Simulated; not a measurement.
# The false plateau in GW convergence: Selenium (P3_121, 3 atoms a cell)

Can the band sum of G0W0 be converged at a fixed screening cutoff? A test on Selenium (P3_121, 3 atoms a cell).

Method: G0W0 on PBE, plane waves, PAW; PAW set soft_1.

This is a report of a sequence of runs, with most program output left out.

## (1) Starting point

It takes space group P3_121 (No. 152, trigonal). The conventional cell has a = 4.366 Å, b = 4.366 Å, c = 4.954 Å, α = 90.00°, β = 90.00°, γ = 120.00°. Se has 2 Se at 2.37 Å nearest.

The cell and positions come from the Crystallography Open Database and are kept as given unless a step says otherwise.

## (2) 65 empty bands, screening to 50 eV

G0W0 replaces the xc potential by the self-energy, built once from these orbitals. Only a window of levels is corrected, while the sums run over the empty bands that the input names. This step takes PAW set soft_1 files.

input.yaml

```yaml
crystal:
  lattice:
    - [4.3662, 0.0, 0.0]
    - [-2.1831, 3.781240118, 0.0]
    - [0.0, 0.0, 4.9536]
  atoms:
    - { symbol: Se, position: [0.2254, 0.0, 0.3333333333] }
    - { symbol: Se, position: [0.0, 0.2254, 0.6666666667] }
    - { symbol: Se, position: [0.7746, 0.7746, 0.0] }
kpoints:
  mp_grid: { grid: [6, 6, 4] }
hamiltonian:
  xc: pbe
  pseudopotentials: { kind: paw, paw: { folder: soft_1 } }
scf:
  occupations: { method: fixed }
gw:
  n_empty_bands: 65
  ecut_chi: 50
  qp_bands: [v2, c2]
  qp_kpoints: band_edges
  screening: { model: contour_deformation }
```

Started as:

```bash
$ dft run input.yaml --threads 2 --pin off --max-ram 92160MiB --backend cuda --events-out ev --progress --plain --runs-dir out --devices 1 --max-vram 13GiB
```

Run time: 16 s. Hardware: 1 × NVIDIA H100 80GB HBM3 (shared by 6 runs) with 2 threads of AMD EPYC 7R13 (Zen 3), shared host; peak memory 1.1 GiB; 13 s of CPU time.

This step gave:

```
bands summed                                 : 89
RPA ε∞ on this mesh (eigenvalues)            : 9.220, 9.220, 14.20
plane waves in the screening matrix          : 71
q-points in the mesh                         : 144
G0W0 gap on the mesh                         : 1.619 eV
k of the valence top                         : 0, -0.5, -0.5
k of the conduction bottom                   : 0.3333, 0.3333, -0.5
starting gap on the mesh                     : 1.022 eV
Z at the valence top                         : 0.7449
Z at the conduction bottom                   : 0.7496
least direct G0W0 gap on the computed points : 1.889 eV
```

The gap on the mesh goes from 1.02 eV to 1.62 eV, a correction of +0.60 eV. Between the two edge states, bare exchange in place of the xc potential would open the gap by 5.37 eV, and correlation takes back 4.78 eV.

## (3) 341 empty bands, screening to 50 eV

Changes to input.yaml since step 2:

```diff
@@ -17,3 +17,3 @@
 gw:
-  n_empty_bands: 65
+  n_empty_bands: 341
   ecut_chi: 50
```

The job ended after 56 s (1 × NVIDIA H100 80GB HBM3 (shared by 6 runs) with 2 threads; peak memory 1.5 GiB).

This step gave:

* bands summed: 365
* RPA ε∞ on this mesh (eigenvalues): 9.230, 9.230, 14.21
* plane waves in the screening matrix: 71
* G0W0 gap on the mesh: 1.604 eV
* k of the valence top: 0, -0.5, -0.5
* k of the conduction bottom: 0.3333, 0.3333, -0.5
* starting gap on the mesh: 1.022 eV
* least direct G0W0 gap on the computed points: 1.869 eV

Against the run with 6×6×4 mesh, 65 empty bands, screening to 50 eV, PAW set soft_1 files, the gap moves by −0.016 eV.

## (4) 185 empty bands, screening to 100 eV

Bands and screening cutoff are moved together, since each hides the error of the other.

Changes to input.yaml since step 3:

```diff
@@ -17,4 +17,4 @@
 gw:
-  n_empty_bands: 341
-  ecut_chi: 50
+  n_empty_bands: 185
+  ecut_chi: 100
   qp_bands: [v2, c2]
```

Run time: 33 s. Hardware: 1 × NVIDIA H100 80GB HBM3 (shared by 6 runs) with 2 threads; peak memory 1.3 GiB.

The G0W0 gap on the mesh is 1.703 eV.

## (5) 964 empty bands, screening to 100 eV

Changes to input.yaml since step 4:

```diff
@@ -17,3 +17,3 @@
 gw:
-  n_empty_bands: 185
+  n_empty_bands: 964
   ecut_chi: 100
```

Run time: 2.6 min. Hardware: 1 × NVIDIA H100 80GB HBM3 (shared by 6 runs) with 2 threads; peak memory 2.9 GiB; 4.4 min of CPU time.

The G0W0 gap on the mesh is 1.694 eV.

## (6) 65 empty bands, screening to 150 eV

Changes to input.yaml since step 5:

```diff
@@ -17,4 +17,4 @@
 gw:
-  n_empty_bands: 964
-  ecut_chi: 100
+  n_empty_bands: 65
+  ecut_chi: 150
   qp_bands: [v2, c2]
```

Elapsed: 31 s, on 1 × NVIDIA H100 80GB HBM3 (shared by 6 runs) with 2 threads; peak memory 1.5 GiB.

The G0W0 gap on the mesh is 1.713 eV.

## (7) 341 empty bands, screening to 150 eV

Changes to input.yaml since step 6:

```diff
@@ -17,3 +17,3 @@
 gw:
-  n_empty_bands: 65
+  n_empty_bands: 341
   ecut_chi: 150
```

The job ended after 59 s (1 × NVIDIA H100 80GB HBM3 (shared by 6 runs) with 2 threads; peak memory 1.8 GiB).

The G0W0 gap on the mesh is 1.715 eV.

## (8) 605 empty bands, screening to 220 eV

Changes to input.yaml since step 7:

```diff
@@ -17,4 +17,4 @@
 gw:
-  n_empty_bands: 341
-  ecut_chi: 150
+  n_empty_bands: 605
+  ecut_chi: 220
   qp_bands: [v2, c2]
```

Run time: 2.6 min. Hardware: 1 × NVIDIA H100 80GB HBM3 (shared by 6 runs) with 2 threads; peak memory 2.8 GiB; 4.4 min of CPU time.

The G0W0 gap on the mesh is 1.717 eV.

## (9) 185 empty bands, screening to 300 eV

Changes to input.yaml since step 8:

```diff
@@ -17,4 +17,4 @@
 gw:
-  n_empty_bands: 605
-  ecut_chi: 220
+  n_empty_bands: 185
+  ecut_chi: 300
   qp_bands: [v2, c2]
```

Run time: 91 s. Hardware: 1 × NVIDIA H100 80GB HBM3 (shared by 6 runs) with 2 threads; peak memory 4.3 GiB.

The G0W0 gap on the mesh is 1.723 eV.

## (10) 964 empty bands, screening to 300 eV

Changes to input.yaml since step 9:

```diff
@@ -17,3 +17,3 @@
 gw:
-  n_empty_bands: 185
+  n_empty_bands: 964
   ecut_chi: 300
```

It took 5 min on 1 × NVIDIA H100 80GB HBM3 (shared by 6 runs) with 2 threads; peak memory 5.3 GiB; 8.9 min of CPU time.

The G0W0 gap on the mesh is 1.718 eV.

## (11) The grid

Start PBE, 6×6×4 mesh. Times are wall times on 1 × NVIDIA H100 80GB HBM3 (shared by 6 runs) with 2 threads of AMD EPYC 7R13 (Zen 3), shared host, good to a factor of about two.

| cutoff (eV) | plane waves at q = 0 | bands summed | gap (eV) | Σc valence (eV) | Σc conduction (eV) | time |
| --- | --- | --- | --- | --- | --- | --- |
| 50 | 71 | 89 | 1.619 | 1.68 | -3.10 | 16 s |
| 50 | 71 | 365 | 1.604 | 1.48 | -3.32 | 56 s |
| 100 | 201 | 209 | 1.703 | 1.26 | -3.43 | 33 s |
| 100 | 201 | 988 | 1.694 | 1.14 | -3.56 | 2.6 min |
| 150 | 351 | 89 | 1.713 | 1.57 | -3.11 | 31 s |
| 150 | 351 | 365 | 1.715 | 1.09 | -3.59 | 59 s |
| 220 | 563 | 629 | 1.717 | 0.98 | -3.70 | 2.6 min |
| 300 | 973 | 209 | 1.723 | 1.20 | -3.47 | 91 s |
| 300 | 973 | 988 | 1.718 | 0.93 | -3.75 | 5 min |

## (12) What came out

- 89 bands, 50 eV: 1.619 eV
- 365 bands, 50 eV: 1.604 eV
- 209 bands, 100 eV: 1.703 eV
- 988 bands, 100 eV: 1.694 eV
- 89 bands, 150 eV: 1.713 eV
- 365 bands, 150 eV: 1.715 eV
- 629 bands, 220 eV: 1.717 eV
- 209 bands, 300 eV: 1.723 eV
- 988 bands, 300 eV: 1.718 eV
- estimated limit along the diagonal: 1.72 eV
- mesh and start: 6×6×4, PBE

In words: At 50 eV, going from 89 to 365 bands moves the gap by −0.02 eV. At 100 eV, going from 209 to 988 bands moves the gap by −0.01 eV. At 150 eV, going from 89 to 365 bands moves the gap by +0.002 eV. At 300 eV, going from 209 to 988 bands moves the gap by −0.01 eV. At 89 bands, raising the cutoff from 50 to 150 eV moves it by +0.09 eV. At 365 bands, raising the cutoff from 50 to 150 eV moves it by +0.11 eV. At 209 bands, raising the cutoff from 100 to 300 eV moves it by +0.02 eV. At 988 bands, raising the cutoff from 100 to 300 eV moves it by +0.02 eV. Along the diagonal, where both rise together, the two highest rungs point to 1.72 eV. Gaps are over the mesh's points; an edge off the mesh would be missed. A low cutoff hides what high bands add, so a band series at one cutoff can look settled before the gap is. The many-body steps are scalar-relativistic: spin-orbit coupling is not in them.

[Paths, hosts, dates, memory and timing lines, banners, echoed tables and standing remarks are left out of the program output.]

[Logs are printed without paths, hosts, clocks, repeated set-up lines and the standing remarks that a program may print on its own settings, such as how far it seeks lower states.]

[Runs of the session that timed out or met a known fault of the program may be left out.]

[Cells called generated may have been cut or substituted from an entry of the Crystallography Open Database or the Materials Project.]

[Hosts, paths, dates, database ids (printed as entryN), source tags and the programs' standing remarks are cut or masked in the printed files.]
